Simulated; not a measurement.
## What other settings do to the phonons of MgO (Periclase, Fm-3m)

Aim: a phonon run on MgO (Periclase, Fm-3m) at the usual settings, then tests of other inputs against it.

Program: an electronic-structure code. Level of theory: DFT LDA, scalar-relativistic, plane waves, PAW. Results are calculated unless marked as measured.

The database entry behind the starting cell differs from later determinations by our own check (about 0.1 % long), so it need not match the best structure at ambient conditions.

## Step 1: Set-up

Symmetry: Fm-3m, No. 225, cubic system. Conventional cell: a = 4.159 Å, b = 4.159 Å, c = 4.159 Å, α = 90.00°, β = 90.00°, γ = 90.00°. Mg has 6 O at 2.08 Å nearest. O has 6 Mg at 2.08 Å nearest. Farther neighbours and most contacts between anions are not listed.

## Step 2: Linear response at the zone centre

The cell comes from relaxations at this level that are not shown. The zone centre comes first: it holds the modes that light can see, as far as symmetry allows. The response to a homogeneous field gives the Born charges and the dielectric tensor, and its change with displacement the Raman tensors.

input.yaml

```yaml
crystal:
  lattice:
    - [0.0, 2.079589901, 2.079589901]
    - [2.079589901, 0.0, 2.079589901]
    - [2.079589901, 2.079589901, 0.0]
  atoms:
    - { symbol: Mg, position: [0.0, 0.0, 0.0] }
    - { symbol: O, position: [0.5, 0.5, 0.5] }
kpoints:
  mp_grid: { grid: [8, 8, 8] }
hamiltonian:
  xc: lda
scf:
  occupations: { method: fixed }
output:
  eigenvalues: true
phonons:
  method: dfpt
  dielectric: true
  rigid_motions: translations
  raman: true
```

Command:

```console
$ dft run input.yaml --threads 4 --pin off --max-ram 7168MiB --backend cpu --events-out ev --progress --plain --runs-dir out
```

Numbers of over 12 decimals in the logs are rounded to 6 here.

Log:

```text
Engine: dft, aarch64-unknown-linux-gnu
Pseudopotentials: kind: paw
Pseudopotential: Mg, paw, valence charge 10, recommended cutoff 420 eV (normal), Mg.paw
Pseudopotential: O, paw, valence charge 6, recommended cutoff 420 eV (normal), O.paw
Functional definition: SPW92
  exchange = slater_x
  correlation = pw_c
Crystal: 2 atoms, lattice volume = 17.987 Å³
Basis set: ecut = 420 eV, 339 PW (Γ), exchange–correlation on 40×40×40 points (8 copies of the dense FFT grid, shifted against one another)
Bands: 12, of which v1, the nominal top of the filled ones, is band 8 counted from 1 (7 counted from 0)
Symmetry: 48 space group operations
k-points: 59 of 512 (irreducible under 8 space group operations, time reversal used)
Non-local potential: Mg, projectors of the file, l = 0: 3, l = 1: 2, l = 2: 1
Non-local potential: O, projectors of the file, l = 0: 2, l = 1: 2, l = 2: 1
PAW form: soft (Blöchl's): semilocal exchange-correlation on the pseudo side does not see the compensation charge
PAW frozen core: Mg, regenerated for the run's functional, and the local potential with it (the file was generated under x = pbe(κ = 0.804, μ = 0.219515), c = pbe(β = 0.066725))
PAW frozen core: O, regenerated for the run's functional, and the local potential with it (the file was generated under x = pbe(κ = 0.804, μ = 0.219515), c = pbe(β = 0.066725))
PAW one-centre angular grid: Mg, 110 points (default); XC on 64 Gauss nodes
PAW one-centre angular grid: O, 110 points (default); XC on 64 Gauss nodes
Initial density: superposition of atomic densities (neutral atoms: chi_scale 0, normalization atom), corrected by the library's trained network
Initial wavefunctions: pseudopotential atomic-orbital guess
Functional: x = slater, c = lda
SCF iter   1: F=—  HF=-2460.083333 eV  |F-HF|=—  |Δ(HF+E_count)|=         —  Δρ=1.80e-2  dr2=4.59e-2  ethr=1.77e-3  ⟨swp⟩=4.7  Hψ=3725  notcnv=0  defer=97
preconditioner: auto → none  [insulator: Δε(μ)=4.882 eV  Ē_g=18.542 eV  n_scr=8 (ndim 8)  ℏωp=24.8 eV  f_vac=0.000  ε∞_Penn≈2.8]
SCF iter   2: F=—  HF=-2460.068420 eV  |F-HF|=—  |Δ(HF+E_count)|=   1.49e-2  Δρ=8.91e-3  dr2=7.36e-3  ethr=2.87e-4  ⟨swp⟩=2.5  Hψ=1478  notcnv=0  defer=116
SCF iter   3: F=—  HF=-2460.065721 eV  |F-HF|=—  |Δ(HF+E_count)|=   2.70e-3  Δρ=1.95e-3  dr2=3.79e-4  ethr=4.60e-5  ⟨swp⟩=2.0  Hψ=1040  notcnv=0  defer=116
SCF iter   4: F=—  HF=-2460.065505 eV  |F-HF|=—  |Δ(HF+E_count)|=   2.16e-4  Δρ=4.20e-4  dr2=1.40e-5  ethr=2.37e-6  ⟨swp⟩=2.1  Hψ=1208  notcnv=0  defer=107
SCF iter   5: F=—  HF=-2460.065496 eV  |F-HF|=—  |Δ(HF+E_count)|=   8.57e-6  Δρ=2.53e-5  dr2=7.24e-8  ethr=8.72e-8  ⟨swp⟩=2.0  Hψ=1124  notcnv=0
SCF iter   6: F=—  HF=-2460.065497 eV  |F-HF|=—  |Δ(HF+E_count)|=   4.56e-7  Δρ=2.31e-6  dr2=5.01e-10  ethr=4.52e-10  ⟨swp⟩=2.2  Hψ=1182  notcnv=0
SCF iter   7: F=-2460.065497 eV  HF=-2460.065497 eV  |F-HF|=0.00e0  |Δ(HF+E_count)|=  3.27e-11  Δρ=6.57e-8  dr2=4.78e-13  ethr=1.00e-12  ⟨swp⟩=6.6  Hψ=3405  notcnv=0
SCF 1 converged in 7 iterations: F = -2460.065497 eV  dr2 = 4.78e-13
  greatest PAW one-centre occupation: 1.000 electrons in one spin orbital (limit 2), on the Mg atom at site 0 (counted from 0), in its partial waves of l = 1
DFPT response loops at Γ: preconditioner auto → none (the input reference at scf.mixing.eps_inf says where Resta's filter doesn't serve); β = 0.50; Broyden in place of MSR1
── the response to a field inside a basis, on 10×10×10 k-points: an SCF that follows is theirs, and a resumed run solves both again ──
Bands: 9, of which v1, the nominal top of the filled ones, is band 8 counted from 1 (7 counted from 0)
k-points: 110 of 1000 (irreducible under 12 space group operations)
Initial density: handed on by an earlier stage of this run
Initial wavefunctions: pseudopotential atomic-orbital guess (no wavefunctions were taken with the density)
Eigensolver: Dense (110 Hₖ)
SCF iter   1: F=—  HF=-2460.070911 eV  |F-HF|=—  |Δ(HF+E_count)|=         —  Δρ=1.19e-3  dr2=3.53e-5  ethr=1.00e-1
preconditioner: auto → none  [insulator: Δε(μ)=5.228 eV  Ē_g=14.769 eV  n_scr=8 (ndim 8)  ℏωp=24.8 eV  f_vac=0.000  ε∞_Penn≈3.8]
SCF iter   2: F=—  HF=-2460.070904 eV  |F-HF|=—  |Δ(HF+E_count)|=   6.89e-6  Δρ=5.43e-4  dr2=1.17e-5  ethr=2.21e-7
SCF iter   3: F=—  HF=-2460.070903 eV  |F-HF|=—  |Δ(HF+E_count)|=   7.30e-7  Δρ=2.44e-4  dr2=2.25e-6  ethr=7.33e-8
SCF iter   4: F=—  HF=-2460.070903 eV  |F-HF|=—  |Δ(HF+E_count)|=   4.69e-7  Δρ=1.52e-5  dr2=1.06e-8  ethr=1.41e-8
SCF iter   5: F=-2460.070903 eV  HF=-2460.070903 eV  |F-HF|=3.23e-11  |Δ(HF+E_count)|=   1.60e-9  Δρ=5.12e-7  dr2=1.66e-11  ethr=6.60e-11
SCF 1 converged in 5 iterations: F = -2460.070903 eV  dr2 = 1.66e-11
DFPT response loops at Γ: mixed as the last ones told, above
DFPT response loops at Γ: mixed as the last ones told, above
SCF converged after 7 iterations
Free energy (F): -2460.065497 eV
Harris-Foulkes:  -2460.065497 eV  (|F-HF|=0.00e0)
Internal energy: -2460.065497 eV  (E = F + TS)
E sigma→0 (E₀):  -2460.065497 eV
Fermi energy:    8.240623 eV
--- Per-component energies (eV) ---
  E_band       = -287.655507
  E_kinetic    = 255.767688
  E_local      = -1577.305344  (includes V_loc(G=0)·N_el)
  E_nonlocal   = 145.613230
  E_hartree    = 543.384519
  E_xc         = -104.028747
  E_vxc        = -134.275655  (∫ρ·V_xc dr)
  E_paw        = -417.986449  (= ΣΔE_a)
  E_vpaw       = -64.227115  (= ΣTr[D̂ρ^β])
  E_aug_tail   = 0.002646  (compensation charges beyond the density's cutoff)
  E_ewald      = -1305.760439
  E_core_change = 0.247401  (= ΣΔE_core)
  E_smearing   = -0.000000  (= −TS)
  E_closure    = 0.000000  (closes the sum)
  Σ components = -2460.065497   (vs F -2460.065497, Δ=0.00e0)
--- Band table (eV; the first three rows and the last of 59) ---
  k-point 0: bands = [... 4 lower, -8.9620, 8.2406, 8.2406, 8.2406, 13.2752, 23.9944, 23.9944, 23.9944]
  k-point 1: bands = [... 4 lower, -8.7744, 7.2639, 8.1293, 8.1293, 14.1752, 22.3273, 24.3718, 24.3718]
  k-point 2: bands = [... 4 lower, -8.2850, 5.4804, 7.8720, 7.8720, 15.5727, 20.8424, 24.9255, 24.9255]
  k-point 58: bands = [... 4 lower, -7.1551, 5.1349, 5.1349, 6.3662, 19.9523, 19.9523, 20.5818, 24.0026]
--- Phonons (Γ-DFPT): 2 representative perturbations + reference, on 59 of 512 k-points (Σ response iterations 6) ---
  k mesh reduced under 8 symmetry operations, with k and −k counted as one. Each operation leaves every solved perturbation unchanged. A smaller set is not considered because the run solves the response to a homogeneous field
  ASR residual: 5.412e-5 → 0.000e0 eV/Å²; symmetrization residual: 1.581e-6 eV/Å²
  ASR residual per site (eV/Å²): 1.06e-5 5.41e-5
  Γ frequencies (cm⁻¹): 0.00 0.00 0.00 408.44 408.44 408.44
  ε∞ (high-frequency dielectric tensor):
        3.183145     0.000000    -0.000000
        0.000000     3.183145    -0.000000
       -0.000000    -0.000000     3.183145
  ε⁰ (static dielectric tensor: ions relaxed, cell fixed):
        9.758195    -0.000000     0.000000
       -0.000000     9.758195     0.000000
        0.000000     0.000000     9.758195
  ε⁰ − ε∞ (ionic part):
        6.575050    -0.000000     0.000000
       -0.000000     6.575050     0.000000
        0.000000     0.000000     6.575050
  softest optical mode at Γ: 408.44 cm⁻¹; the repairs (sum rule, projections) moved no ω² at Γ by more than (1.04 cm⁻¹)²
  Born effective charges Z* (e; rows j = field, columns β = displacement):
    site 0:
         1.96682    0.00000    0.00000
        -0.00000    1.96682   -0.00000
         0.00000    0.00000    1.96682
    site 1:
        -1.96682   -0.00000   -0.00000
         0.00000   -1.96682    0.00000
        -0.00000   -0.00000   -1.96682
  Z* charge neutrality: 4.774e-4 e pre-enforcement
  solved inside a basis spanned on kpoints, on 10×10×10 k-points: ε∞ is read to err by 6.9e-3, Z* by 1.1e-2 e (field_mesh: kpoints solves on kpoints); Z* is corrected for what the basis lacks
  Raman tensors (in the event stream and the table raman_tensors.tsv): an entry may err by 1.3e-4 Å², one of the second-order susceptibility by 7.9e-21 pm/V (basis, points and sum rule); their sum over the sites missed zero by 6.755e-23 Å² ahead of its enforcement
  optical modes at Γ without the LO–TO term, one row a degenerate level:
      ω (cm⁻¹)  modes    IR ((D/Å)²/amu)  static Raman (Å⁴/amu)  depolarisation
        408.44      3            27.7506                 0.0000               —
  optical modes at Γ + LO–TO along q̂ = [1.0000, 0.0000, 0.0000]:
      ω (cm⁻¹)  modes    IR ((D/Å)²/amu)  static Raman (Å⁴/amu)  depolarisation
        408.44      2            18.5004                 0.0000               —
        715.12      1             9.2502                 0.0000               —
  optical modes at Γ + LO–TO along q̂ = [0.0000, 1.0000, 0.0000]:
      ω (cm⁻¹)  modes    IR ((D/Å)²/amu)  static Raman (Å⁴/amu)  depolarisation
        408.44      2            18.5004                 0.0000               —
        715.12      1             9.2502                 0.0000               —
  optical modes at Γ + LO–TO along q̂ = [0.0000, 0.0000, 1.0000]:
      ω (cm⁻¹)  modes    IR ((D/Å)²/amu)  static Raman (Å⁴/amu)  depolarisation
        408.44      2            18.5004                 0.0000               —
        715.12      1             9.2502                 0.0000               —
```

Elapsed: 69 s, on 4 threads of Arm Neoverse N1, shared host; peak memory 0.64 GiB; 3.5 min of CPU time.

In the SCF lines HF is the Harris–Foulkes energy and dr2 the Hartree energy of the density residual, in eV; the loop may stop once dr2 is under the threshold and the program's other checks hold. Hψ counts applications of the Hamiltonian.

Numbers from this step:

| Item | Value |
| --- | --- |
| gap on the k-mesh | 5.035 eV |
| volume per atom | 8.994 Å³ |
| sum-rule residual before enforcement | 5.41e-5 eV/Å² |
| miss of the charge sum rule | 4.77e-4 e |
| estimated error of the dielectric tensor | 0.006911 |
| estimated error of the Born charges | 0.01113 e |
| point group | m-3m |
| highest optical mode at the zone centre (no LO-TO term) | 408.4 cm⁻¹ |
| lowest optical zone-centre mode | 408.4 cm⁻¹ |
| mean high-frequency dielectric constant | 3.183 |
| largest Born charge (third of the trace) | 1.967 e |
| mean static dielectric constant | 9.758 |
| top of the zone-centre spectrum with the field | 715.1 cm⁻¹ |

Without the LO-TO term. Patterns of degenerate modes are one choice out of their space. Modes at Γ, with each element's share of the kinetic energy:

```
mode  frequency (cm⁻¹)  symmetry  Mg %  O %
   1               0.0  acoustic    60   40
   2               0.0  acoustic    60   40
   3               0.0  acoustic    60   40
   4             408.4       T1u    40   60
   5             408.4       T1u    40   60
   6             408.4       T1u    40   60
```

Displacements in mode 5 (408.4 cm⁻¹), the largest set to 1:
```
Mg1  0.00  0.00 -0.66
O2   0.00  0.00  1.00
```

Before it was imposed, the acoustic sum rule was missed by 5.4e-5 eV/Å² and the charge sum rule by 4.8e-4 e. Small misses are needed for a sound result but don't prove that mesh and cutoff are converged. The lowest optical mode is real, 408 cm⁻¹.

## Step 3: Response at finite wavevector

Stability and thermal properties need the whole zone. Linear response on a 4×4×4 q mesh gives force constants as far as a supercell of that size would, and the tensors from the zone-centre run are typed in so that the long-range dipole term is interpolated apart.

input.yaml, the sections that differ from step 2:

```yaml
phonons:
  method: dfpt
  qmesh: [4, 4, 4]
  temperatures: { t_max: 1000, t_step: 50 }
  qpath:
    path:
      - [[0.0, 0.0, 0.0], [0.5, 0.0, 0.5], [0.625, 0.25, 0.625]]
      - [[0.375, 0.375, 0.75], [0.0, 0.0, 0.0], [0.5, 0.5, 0.5], [0.5, 0.25, 0.75], [0.5, 0.0, 0.5]]
    npoints: 10
  non_analytic_term:
    high_frequency_dielectric_tensor: [[3.1831, 0.0, 0.0], [0.0, 3.1831, 0.0], [0.0, 0.0, 3.1831]]
    born_effective_charges:
      - { species: Mg, tensor: [[1.9668, 0.0, 0.0], [0.0, 1.9668, 0.0], [0.0, 0.0, 1.9668]] }
      - { species: O, tensor: [[-1.9668, 0.0, 0.0], [0.0, -1.9668, 0.0], [0.0, 0.0, -1.9668]] }
    source: "zone-centre run at this cell"
# crystal, kpoints, hamiltonian, scf, output: as in step 2
```

Log:

```text
[...]
Crystal: 2 atoms, lattice volume = 17.987 Å³
Basis set: ecut = 420 eV, 339 PW (Γ), exchange–correlation on 40×40×40 points (8 copies of the dense FFT grid, shifted against one another)
Bands: 12, of which v1, the nominal top of the filled ones, is band 8 counted from 1 (7 counted from 0)
Symmetry: 48 space group operations
k-points: 29 of 512
[...]
SCF iter   1: F=—  HF=-2460.083324 eV  |F-HF|=—  |Δ(HF+E_count)|=         —  Δρ=1.80e-2  dr2=4.58e-2  ethr=1.77e-3  ⟨swp⟩=4.7  Hψ=1833  notcnv=0  defer=47
[...]
SCF iter   7: F=-2460.065497 eV  HF=-2460.065497 eV  |F-HF|=4.55e-13  |Δ(HF+E_count)|=  4.96e-11  Δρ=6.36e-8  dr2=4.14e-13  ethr=1.00e-12  ⟨swp⟩=5.0  Hψ=1790  notcnv=0
SCF 1 converged in 7 iterations: F = -2460.065497 eV  dr2 = 4.14e-13
[...]
NSCF: frozen V_eff on 29 k-points
[...]
DFPT response loops at q = (0, 0, 0) (fractional): preconditioner auto → none (the input reference at scf.mixing.eps_inf says where Resta's filter doesn't serve); β = 0.50; Broyden in place of MSR1
[...]
SCF converged after 7 iterations
Free energy (F): -2460.065497 eV
[...]
Internal energy: -2460.065497 eV  (E = F + TS)
E sigma→0 (E₀):  -2460.065497 eV
Fermi energy:    8.240622 eV
[...]
--- Band table (eV; the first three rows and the last of 29) ---
  k-point 0: bands = [... 4 lower, -8.9620, 8.2406, 8.2406, 8.2406, 13.2752, 23.9944, 23.9944, 23.9944]
  k-point 1: bands = [... 4 lower, -8.7744, 7.2639, 8.1293, 8.1293, 14.1752, 22.3273, 24.3718, 24.3718]
  k-point 2: bands = [... 4 lower, -8.2850, 5.4804, 7.8720, 7.8720, 15.5727, 20.8424, 24.9255, 24.9255]
  k-point 28: bands = [... 4 lower, -7.1551, 5.1349, 5.1349, 6.3662, 19.9523, 19.9523, 20.5818, 24.0026]
--- Phonons (Γ-DFPT): 2 representative perturbations + reference (Σ response iterations 6) ---
  ASR residual: 5.266e-5 → 0.000e0 eV/Å²; symmetrization residual: 1.919e-6 eV/Å²
  ASR residual per site (eV/Å²): 1.16e-5 5.27e-5
  Γ frequencies (cm⁻¹): 0.00 0.00 0.00 408.44 408.44 408.44
--- Phonons (arbitrary-q DFPT): 8 irreducible q on the 4×4×4 mesh ---
  q = [0.0000, 0.0000, 0.0000] (star 1, of the zone-centre solve; hermiticity 6.48e-7, symmetrization 8.80e-13): 0.00 0.00 0.00 408.44 408.44 408.44
  q = [0.0000, 0.0000, 0.2500] (star 8, 2 solved perturbations on 288 of 512 k-point pairs; hermiticity 2.33e-7, symmetrization 1.17e-7): 187.40 187.40 329.72 398.06 398.06 681.12
[...]
q = [0.0000, 0.2500, 0.2500] (star 6, 4 solved perturbations in 528 linear systems a pass and spin channel, the states on 164 of 512 k-point pairs; hermiticity 1.60e-7, symmetrization 1.01e-8): 218.65 218.65 334.86 432.37 432.37 624.92
[...]
sum rule: each row above includes the acoustic sum rule's correction from the zone centre's row sums; it moved no ω² by more than (0.95 cm⁻¹)²
  mesh force constants: q→R imaginary residual 2.13e-18; ASR residual 5.266e-5 → 0.000e0 eV/Å²; symmetrization residual 7.105e-15 eV/Å²
  interpolated dispersion: 63 rows × 6 modes
  density of states and harmonic sums: on the 28×28×28 q-mesh, interpolated from the force constants of a 4×4×4 supercell (with the dipole–dipole term of supplied tensors)
  largest difference from the sums on the solved wave vectors: F 7.67e-3 eV, S 1.18e-5 and C_V 3.95e-6 eV/K
  zero-point energy: 0.150132 eV/cell   skipped modes (ω ≤ 0): 3   left out of the sums: 2.28e-5 of the cell's modes: C_V's classical limit lies that fraction below 3 k_B per atom; for a crystal, a wire or a layer, F and S can be off by more, and a phonons.interpolated_qmesh denser along its periods is the remedy for the sampling
```

The job ended after 48 s (4 threads; peak memory 0.51 GiB; 2.4 min of CPU time).

Numbers from this step:

```yaml
sum_rule_residual_before_enforcement: 5.27e-5 eV/Å²
lowest_frequency_on_the_path: 0 cm⁻¹
highest_frequency_on_the_path_or_at_a_solved_wavevector: 715.1 cm⁻¹
mean_frequency: 403.6 cm⁻¹
debye_temperature_second_moment: 780 K
logarithmic_mean_frequency: 385.3 cm⁻¹
lowest_mode_on_the_q_mesh_acoustic_modes_at_gamma_apart: 187.4 cm⁻¹
zero_point_energy_per_atom: 75.07 meV
heat_capacity_at_300_k: 18.29 J/(mol atoms K)
vibrational_entropy_at_300_k: 13.37 J/(mol atoms K)
```

Frequencies (cm⁻¹) solved at each irreducible wavevector; negative means imaginary. Frequencies by wavevector, by row:

| q in reciprocal lattice units | star | mode 1 | mode 2 | mode 3 | mode 4 | mode 5 | mode 6 |
| --- | --- | --- | --- | --- | --- | --- | --- |
| 0 0 0 | 1 | 0 | 0 | 0 | 408.4 | 408.4 | 408.4 |
| 0 0 0.25 | 8 | 187.4 | 187.4 | 329.7 | 398.1 | 398.1 | 681.1 |
| 0 0 -0.5 | 4 | 284.2 | 284.2 | 370.3 | 370.3 | 551.5 | 575 |
| 0 0.25 0.25 | 6 | 218.7 | 218.7 | 334.9 | 432.4 | 432.4 | 624.9 |
| 0 0.25 -0.5 | 24 | 284.8 | 335.4 | 420.4 | 446.4 | 454.6 | 560.8 |
| 0 0.25 -0.25 | 12 | 274.7 | 323.6 | 379.4 | 419.4 | 468.7 | 591.9 |
| 0 -0.5 -0.5 | 3 | 292.2 | 292.2 | 432 | 457.3 | 457.3 | 553.3 |
| 0.25 -0.5 -0.25 | 6 | 352.9 | 381.5 | 381.5 | 448.8 | 506.4 | 506.4 |

Symmetry leaves 8 wavevectors to solve. The lowest mode among them, the acoustic zeros apart, lies at q = (0, 0, 0.25) and is real, 187 cm⁻¹.

## Step 4: Test: a supercell key

The change under test: a supercell key. Against the base run the input also has no typed dielectric and Born tensors, no q mesh and a cap on SCF iterations.

input.yaml, the sections that differ from step 3:

```yaml
scf:
  occupations: { method: fixed }
  max_iter: 100
phonons:
  method: dfpt
  supercell: [2, 2, 2]
# crystal, kpoints, hamiltonian, output: as in step 3
```

Log:

```text
Error: invalid value for `phonons.supercell`: set with method: dfpt — a finite-displacement knob: the key is read under method: fd alone, which displaces atoms in that supercell; dfpt displaces nothing. How far the force constants reach is set under fd by supercell's repeats or qmesh's divisions, and under dfpt by the divisions of qmesh, the mesh of wave vectors that it solves, the costly one; without qmesh dfpt forms no density of states and no thermodynamic sums. Remove supercell
```

Elapsed: 0.05 s, on 4 threads; peak memory 0.24 GiB.

The program refused the input before any cycle.

The program's message: “Error: invalid value for `phonons.supercell`: set with method: dfpt — a finite-displacement knob: the key is read under method: fd alone, which displaces atoms in that supercell; dfpt displaces nothin …”

The fault put into the input: a supercell asked of linear response.

(Part 1 of 2 ends here.)

[Logs are printed without paths, hosts, clocks, repeated set-up lines and the standing remarks that a program may print on its own settings, such as how far it seeks lower states.]

[Hosts, paths, dates, database ids (printed as entryN), source tags and the programs' standing remarks are cut or masked in the printed files.]
